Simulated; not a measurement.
# Charge state 0 of V_C-V_C in C (Fd-3m), part 2 of 2

Aim: the structure, spin and electronic states of V_C-V_C in C (Fd-3m) with charge 0. The model is a cell of 128 host atoms with 2 C taken out.

Plane-wave PAW DFT, PBEsol; relaxation and single points of a defect supercell.

So far: The starting structure; Relaxing the atoms, PBEsol.

## 3. Single point

Level of this step: plane-wave PAW DFT, PBEsol; single point of a neutral defect supercell on the structure relaxed with PBEsol; PAW set soft_1.

Defect states can disperse in a cell of this size, so the energy is taken again at a 2×2×2 shifted mesh, on the relaxed structure. This run also reports how far each state near the gap is spread, and the spin density at the nuclei.

The sampling is now a 2×2×2 shifted mesh.

The input, q0_M2.point/input.yaml:

```yaml
crystal:
  checkpoint: "../q0_M2.relax.run"
  host: checkpoint
basis:
  ecutwfc: 420
  xc_grid: 2
hamiltonian:
  xc: pbesol
  pseudopotentials: { kind: paw, paw: { folder: soft_1 }, xc_functional: pbe }
kpoints:
  mp_grid: { grid: [2, 2, 2], shift: [0.5, 0.5, 0.5] }
magnetization:
  spin_polarized: true
  initial_magnetization: 2
  spin_locking: { lock_magnetization: hard }
scf:
  occupations: { method: fermi_dirac, width: 0.01 }
  max_iter: 60
output:
  forces: true
  eigenvalues: true
  charged_corrections:
    epsilon: 5.87
    static_epsilon: 5.87
    defect_position: [0.40625, 0.53125, 0.53125]
  eigenstates: { localisation: true }
  populations: true
  efg: {}
  band_densities: [{ bands: [v1, v1] }, { bands: [c1, c1] }]
  write_density: true
  write_potential: true
  volumetric_format: npy
checkpoint:
  read: "../q0_M2.relax.run"
  write: "../q0_M2.point.run"
  compress: false
  write_wavefunctions: false
  write_every: 100000
```

Launch:

```console
dft run input.yaml --threads 4 --pin off --max-ram 15073MiB --backend cpu --events-out ev --progress --plain --runs-dir out
```

Numbers of over 12 decimals in the logs are rounded to 6 here.

Output:

```text
[...]
crystal.checkpoint: the structure is that of <dir>, a `relax` run, at its step 5: its result, under pbesol at a charge of 0 e; 126 atoms read, 0 with a starting moment; crystal.structure_sha256 for this input is
[...]
Crystal: 126 atoms, lattice volume = 718.100 Å³
Basis set: ecut = 420 eV, 14163 PW (Γ), exchange–correlation on 144×144×144 points (8 copies of the dense FFT grid, shifted against one another)
Bands: 379, of which v1, the nominal top of the filled ones, is band 252 counted from 1 (251 counted from 0)
Symmetry: 1 space group operations
[...]
k-points: 4 of 8 (time reversal used)
[...]
Stability of the state it starts from, as read at its close in the collinear treatment: not read negative (Ritz values of 1 − χ₀K, real part plus size of imaginary part, from 0.38 to 0.72, by its mixing steps under no symmetry); [...]
Starting moments: Σ|m| = 2 μB on 126 of 126 sites; this step starts from the density that it was given
[...]
iter 1 solved again at ethr=5.56e-6 eV; its pass at ethr=3.10e-3 eV (dr2=2.80e-2 eV) is discarded
[...]
SCF iter  11: F=-31070.918798 eV  HF=-31070.918798 eV  |F-HF|=2.53e-9  |Δ(HF+E_count)|=   2.34e-9  Δρ=4.10e-7 (↑4.10e-7 ↓4.00e-7)  dr2=4.56e-9  dr2_m=3.90e-10  M=2.000 μB ∫|m|=2.152 μB  ethr=9.42e-12  ⟨swp⟩=7.2  Hψ=13670  notcnv=0
SCF 1 converged in 11 iterations: F = -31070.918798 eV  dr2 = 4.56e-9
[...]
SCF converged after 11 iterations
[...]
Magnetization: 2.0000 μB (253.0000 up, 251.0000 down)
Absolute magnetization: 2.1553 μB (∫|ρ↑−ρ↓|, with the PAW one-centre terms)
[...]
Per-site moments (μB) at R_I (Å): [(0.000225952, 0.634575), (0.000215973, 0.634515), (0.000617469, 0.634458), [... 123 left out ...]
Free energy (F): -31070.918798 eV
[...]
Internal energy: -31070.914217 eV  (E = F + TS)
E sigma→0 (E₀):  -31070.916507 eV
Entropy (-TS):   -0.004581 eV (-0.036 meV/atom)
Fermi energy:    14.530962 (↑ 14.530962, ↓ 13.780249) eV
[...]
--- Forces (eV/Å), atoms counted from 1 ---
  atom   1  C      0.02512931     0.03485200     0.03844010
  atom   2  C     -0.02623137    -0.02984391    -0.03286285
  [... 43 atoms left out ...]
  atom  46  C     -0.00863550    -0.03432861    -0.02567522
  [... 1 atom left out ...]
  atom  48  C      0.03897501    -0.01689920    -0.02987842
  [... 4 atoms left out ...]
  atom  53  C      0.11593824     0.05719086     0.05290820
  atom  54  C     -0.08245094    -0.04158190     0.20347020
  [... 5 atoms left out ...]
  atom  60  C     -0.07188520     0.19799427    -0.03063078
  [... 15 atoms left out ...]
  atom  76  C      0.03274401     0.02251521     0.07767145
  atom  77  C      0.08503717    -0.19496179     0.03355647
  atom  78  C     -0.04106001     0.02443280     0.01901564
  [... 4 atoms left out ...]
  atom  83  C      0.07549241     0.03127967    -0.19692404
  atom  84  C     -0.12206917    -0.05609532    -0.06701106
  [... 42 atoms left out ...]
  max |Σ_I F_I| component: 2.97e-5 eV/Å
--- PAW observables at the nuclei: V_zz in 10²¹ V/m², potentials from the cell's mean, atoms counted from 1 ---
  [... 90 lines on atoms farther from the defect left out ...]
  atom  46  C  V_zz =    +0.543008   η = 0.3663   by run symmetry: allowed
            electrostatic potential = -418.911145 V   contact ρ = 860.065895 e/Å³   contact ρ_s (e/Å³): all electrons +0.025935, valence +0.025993
  [... 2 lines on atoms farther from the defect left out ...]
  atom  48  C  V_zz =    +0.539324   η = 0.4043   by run symmetry: allowed
[...]
atom  53  C  V_zz =    +1.238426   η = 0.1192   by run symmetry: allowed
[...]
atom  54  C  V_zz =    +1.233877   η = 0.1536   by run symmetry: allowed
[...]
atom  60  C  V_zz =    +1.243938   η = 0.1545   by run symmetry: allowed
[...]
atom  76  C  V_zz =    +0.520797   η = 0.3762   by run symmetry: allowed
[...]
atom  77  C  V_zz =    +1.239690   η = 0.1549   by run symmetry: allowed
[...]
atom  78  C  V_zz =    +0.538761   η = 0.3981   by run symmetry: allowed
[...]
atom  83  C  V_zz =    +1.244597   η = 0.1547   by run symmetry: allowed
[...]
atom  84  C  V_zz =    +1.232772   η = 0.1194   by run symmetry: allowed
[...]
--- Band table (eV; the first three rows and the last of 8) ---
[...]
[... further k-points left out ...]
--- Löwdin populations: 126 sites ---
  site symbol       q [e]    m [muB]
     0      C      3.9866     0.0004
     1      C      3.9867     0.0004
  [... 43 atoms left out ...]
    45      C      3.9748    -0.0031
  [... 1 atom left out ...]
    47      C      3.9753    -0.0036
  [... 4 atoms left out ...]
    52      C      4.0316     0.2725
    53      C      4.0303     0.2856
  [... 5 atoms left out ...]
    59      C      4.0305     0.2804
  [... 15 atoms left out ...]
    75      C      3.9750    -0.0033
    76      C      4.0304     0.2825
    77      C      3.9753    -0.0034
  [... 4 atoms left out ...]
    82      C      4.0304     0.2802
    83      C      4.0315     0.2757
  [... 42 atoms left out ...]
  spilling = 0.003492 (of n_electrons = 504.000000)
--- Band densities, each state counted as filled ---
  window                                       electrons  max residual (eV)  cut levels
  bands: [v1, v1]                    1.000000 + 1.000000             2.8e-4           0
  bands: [c1, c1]                    1.000000 + 1.000000             2.6e-4           0
```

It took 4.4 min on 4 threads of Arm Neoverse V2, shared host; peak memory 5.4 GiB.

The column dr2 measures how far the density is from self-consistency, as an energy; F and HF (Harris–Foulkes) agree once it is small.

Under PBEsol at a 2×2×2 shifted mesh the largest force component on this structure is 0.20 eV/Å, so it isn't at rest in these settings.

States next to the filling edge at the first k-point, on the run's own zero (eigenstates.tsv). The participation number counts the atoms that a state is spread over, of 126; bands count from 0.

| spin | band | energy (eV) | occupation | participation | largest share on | share |
| --- | --- | --- | --- | --- | --- | --- |
| down | 245 | 11.849 | 1.00 | 111.8 | C4 | 0.01 |
| down | 246 | 11.984 | 1.00 | 49.5 | C60 | 0.05 |
| down | 247 | 12.213 | 1.00 | 100.7 | C84 | 0.03 |
| down | 248 | 12.598 | 1.00 | 21.5 | C60 | 0.09 |
| down | 249 | 12.704 | 1.00 | 112.8 | C8 | 0.01 |
| down | 250 | 12.904 | 1.00 | 121.1 | C53 | 0.02 |
| down | 251 | 14.675 | 0.00 | 10.6 | C53 | 0.20 |
| down | 252 | 14.776 | 0.00 | 11.1 | C83 | 0.15 |
| down | 253 | 15.385 | 0.00 | 10.4 | C84 | 0.20 |
| down | 254 | 15.687 | 0.00 | 10.3 | C54 | 0.15 |
| down | 255 | 17.820 | 0.00 | 105.2 | C13 | 0.01 |
| up | 247 | 12.080 | 1.00 | 56.6 | C53 | 0.07 |
| up | 248 | 12.289 | 1.00 | 72.9 | C60 | 0.04 |
| up | 249 | 12.653 | 1.00 | 108.7 | C54 | 0.01 |
| up | 250 | 12.863 | 1.00 | 122.1 | C53 | 0.02 |
| up | 251 | 14.090 | 1.00 | 10.9 | C84 | 0.20 |
| up | 252 | 14.178 | 1.00 | 11.6 | C54 | 0.14 |
| up | 253 | 14.770 | 0.00 | 10.8 | C53 | 0.20 |
| up | 254 | 15.061 | 0.00 | 11.1 | C83 | 0.15 |
| up | 255 | 17.808 | 0.00 | 104.9 | C13 | 0.01 |
| up | 256 | 17.825 | 0.00 | 113.2 | C21 | 0.01 |
| up | 257 | 17.828 | 0.00 | 118.8 | C43 | 0.01 |

Valence electrons by atom (Löwdin), nearest atoms first, with the excess over far atoms of the same element, which can also hold differences between inequivalent host sites (the log counts sites from 0):

| atom | distance from the centre (Å) | electrons | excess |
| --- | --- | --- | --- |
| C77 | 2.02 | 4.030 | 0.044 |
| C53 | 2.02 | 4.032 | 0.045 |
| C84 | 2.02 | 4.031 | 0.045 |
| C54 | 2.02 | 4.030 | 0.044 |
| C83 | 2.02 | 4.030 | 0.044 |
| C60 | 2.03 | 4.031 | 0.044 |
| C78 | 2.60 | 3.975 | -0.011 |
| C46 | 2.60 | 3.975 | -0.011 |

The largest moments in the atoms' spheres: C54 0.12, C77 0.12, C60 0.12, C83 0.12, C84 0.12, C53 0.12 μB.

Contact couplings A = (2/3) μ0 ge μB gN μN ρs / (2S h), for each element's most abundant magnetic isotope:

| atom | isotope | distance from the centre (Å) | contact spin density (e/Å³) | A (MHz) |
| --- | --- | --- | --- | --- |
| C84 | 13C | 2.02 | 0.696 | 57.9 |
| C53 | 13C | 2.02 | 0.693 | 57.7 |
| C54 | 13C | 2.02 | 0.687 | 57.2 |
| C77 | 13C | 2.02 | 0.684 | 57.0 |
| C60 | 13C | 2.03 | 0.682 | 56.8 |
| C83 | 13C | 2.02 | 0.681 | 56.8 |
| C116 | 13C | 4.43 | 0.0988 | 8.2 |
| C21 | 13C | 4.43 | 0.0981 | 8.2 |
| C41 | 13C | 4.05 | 0.0926 | 7.7 |
| C71 | 13C | 4.04 | 0.0917 | 7.6 |

Spin density in the ac plane at fractional y = 0.531, through the centre, with atoms of C within 0.45 Å of it.

Ten even steps from '0' (-0.01 e/Å³) to '9' (0.28 e/Å³), each cell a mean:
```
0000000100000000000000000000
1000000000000000000000000000
0000000000000000000000000000
0000010000000000000000000000
0000011000000001000000000000
0000012200000000000000000000
0000027941000000000000000000
0000003652000000000000000000
0000000111000110110000000000
0000011000000145210000000000
0000024310000138810000000000
1000016941000002520000000000
0000012552000000110000000000
0000001011000111000000000000
0000000000000146410000000000
0000000000000038930000000000
0000000000000001210000000000
0000000100000000110000000000
0000000000000000010000000000
0000000000000000000000000000
0000000000000000000000000000
0000000000000000000000000000
0000000000000000000000000000
0000000000000000000000000000
```
Columns run along a (10.1 Å), rows up along c (10.1 Å). Atoms in or near the plane, at fractional coordinates: C at (0.00, 0.00), C at (0.06, 0.06), C at (0.00, 0.25), C at (0.06, 0.31), C at (0.00, 0.50), C at (0.06, 0.56), C at (0.00, 0.75), C at (0.06, 0.81), C at (0.25, 0.00), C at (0.31, 0.06), C at (0.25, 0.25), C at (0.31, 0.31), C at (0.25, 0.50), C at (0.24, 0.76) and more.

Valence density in the ac plane at fractional y = 0.531, through the centre, with atoms of C within 0.45 Å of it. It is the smooth field of the valence electrons, not physical close to the nuclei.

Values in e/Å³, 13 rows by 16 columns, each cell a mean:
```
1.5 0.7 0.4 1.0 1.5 0.7 0.4 1.1 1.6 0.7 0.4 1.1 1.6 0.7 0.4 1.0
1.3 1.2 0.4 0.5 1.3 1.1 0.4 0.5 1.4 1.2 0.4 0.5 1.4 1.2 0.4 0.4
1.5 1.6 1.5 1.4 1.6 1.6 1.4 1.2 1.5 1.6 1.4 1.3 1.5 1.6 1.4 1.2
1.6 0.8 0.7 1.2 1.3 0.7 0.7 1.3 1.6 0.8 0.6 1.3 1.6 0.8 0.7 1.3
1.4 1.0 0.3 0.2 0.4 0.2 0.1 0.4 1.4 1.1 0.3 0.5 1.4 1.0 0.3 0.5
1.4 1.6 1.2 0.7 0.3 0.1 0.1 0.1 0.8 1.5 1.3 1.0 1.4 1.6 1.2 1.0
1.6 1.0 1.1 1.6 1.2 0.3 0.1 0.1 0.2 0.5 1.0 1.6 1.6 1.0 1.0 1.5
1.5 0.8 0.3 0.7 1.6 0.8 0.2 0.2 0.4 0.3 0.2 0.6 1.5 0.8 0.2 0.6
1.4 1.6 0.9 0.7 1.4 1.6 0.9 0.7 1.2 1.4 0.9 0.7 1.4 1.5 0.9 0.7
1.6 1.2 1.2 1.6 1.6 1.2 1.2 1.6 1.7 1.3 1.4 1.7 1.6 1.2 1.2 1.6
1.5 0.7 0.3 0.8 1.5 0.7 0.3 0.8 1.5 0.7 0.3 0.8 1.5 0.7 0.3 0.8
1.4 1.4 0.6 0.5 1.4 1.4 0.6 0.5 1.3 1.4 0.6 0.5 1.3 1.4 0.6 0.5
1.6 1.5 1.4 1.5 1.6 1.5 1.4 1.5 1.6 1.5 1.4 1.5 1.6 1.5 1.5 1.5
```
Columns run along a (10.1 Å), rows up along c (10.1 Å). Atoms in or near the plane, at fractional coordinates: C at (0.00, 0.00), C at (0.06, 0.06), C at (0.00, 0.25), C at (0.06, 0.31), C at (0.00, 0.50), C at (0.06, 0.56), C at (0.00, 0.75), C at (0.06, 0.81), C at (0.25, 0.00), C at (0.31, 0.06), C at (0.25, 0.25), C at (0.31, 0.31), C at (0.25, 0.50), C at (0.24, 0.76) and more.

Electrostatic potential energy in the ac plane at fractional y = 0.531, through the centre, with atoms of C within 0.45 Å of it. With pseudopotentials it is smooth inside the atoms' cores, unlike the true potential.

Ten even steps from '0' (-40 eV) to '9' (18 eV), each cell a mean:
```
0488861038886103888610388861
5589987558998745899874589987
6568998656899864689986468998
5115888511588851058885115888
6302644520266563026556302655
1555630155563025556301555630
0478872158886104888610388861
4589998679998645899874589987
6568999999999874589986468998
5105899999999961048885105888
6302666899999985126556302655
2555630389999999656302555630
0478851059999999998610488861
4589986468999999999874589987
6568998646899987799986468998
5115888510588862168885015888
6302655630265563026556302655
1555630155573015446301555630
0478861048886203788610488861
4589987458998755899875589987
6468998656899865689986568998
5115888511588851158885115888
6302655630265563026556302655
1555630155563015556301555630
```
Columns run along a (10.1 Å; values clipped at the 3rd and 97th percentile), rows up along c (10.1 Å). Atoms in or near the plane, at fractional coordinates: C at (0.00, 0.00), C at (0.06, 0.06), C at (0.00, 0.25), C at (0.06, 0.31), C at (0.00, 0.50), C at (0.06, 0.56), C at (0.00, 0.75), C at (0.06, 0.81), C at (0.25, 0.00), C at (0.31, 0.06), C at (0.25, 0.25), C at (0.31, 0.31), C at (0.25, 0.50), C at (0.24, 0.76) and more.

## 4. Summary of results

| Quantity | Value |
| --- | --- |
| charge | 0 |
| total moment | 2.00 μB, locked in the input |
| energy gained in the first finished relaxation of this state as set up | 6.88 eV, from the randomly displaced start |
| largest displacement from the ideal sites | 0.09 Å |
| atoms nearest to the centre | C 2.02, C 2.02, C 2.02, C 2.02, C 2.02, C 2.03 Å |
| states at the filling edge | filled in part |

**Reading.** At charge 0 the cell relaxes by 6.88 eV from its start (a figure that depends in part on that start) in its first finished relaxation; after the last one (PBEsol) atoms stand up to 0.09 Å from the ideal sites. place-levels (PBEsol) holds charge 0 at 2 μB (lowest) and 0 μB (0.14 eV over the lowest), and puts (+1/0) at 0.68 eV and (0/−1) at 1.83 eV above the valence top, with a gap of 4.02 eV. The energy fell by 6.882 eV from the randomly displaced start; against the sites as typed, C54 ends farthest off, by 0.09 Å, once the mean shift is taken out. Under PBEsol at a 2×2×2 shifted mesh, some levels at the filling edge are filled in part, under a smearing of 0.01 eV. Limits: PBEsol makes the gap too small and tends to spread out bound carriers; force components of up to 0.20 eV/Å remain in a run at the final settings.

[Logs are printed without paths, hosts, clocks, repeated set-up lines and the standing remarks that a program may print on its own settings, such as how far it seeks lower states.]

[Hosts, paths, dates, database ids (printed as entryN), source tags and the programs' standing remarks are cut or masked in the printed files.]

[A defect's name tells the site on which it was built; relaxed atoms can leave that site.]

[For some hosts the program warned that the k-mesh of the response run may be too coarse for force constants and the static dielectric constant; such warnings are not shown here.]
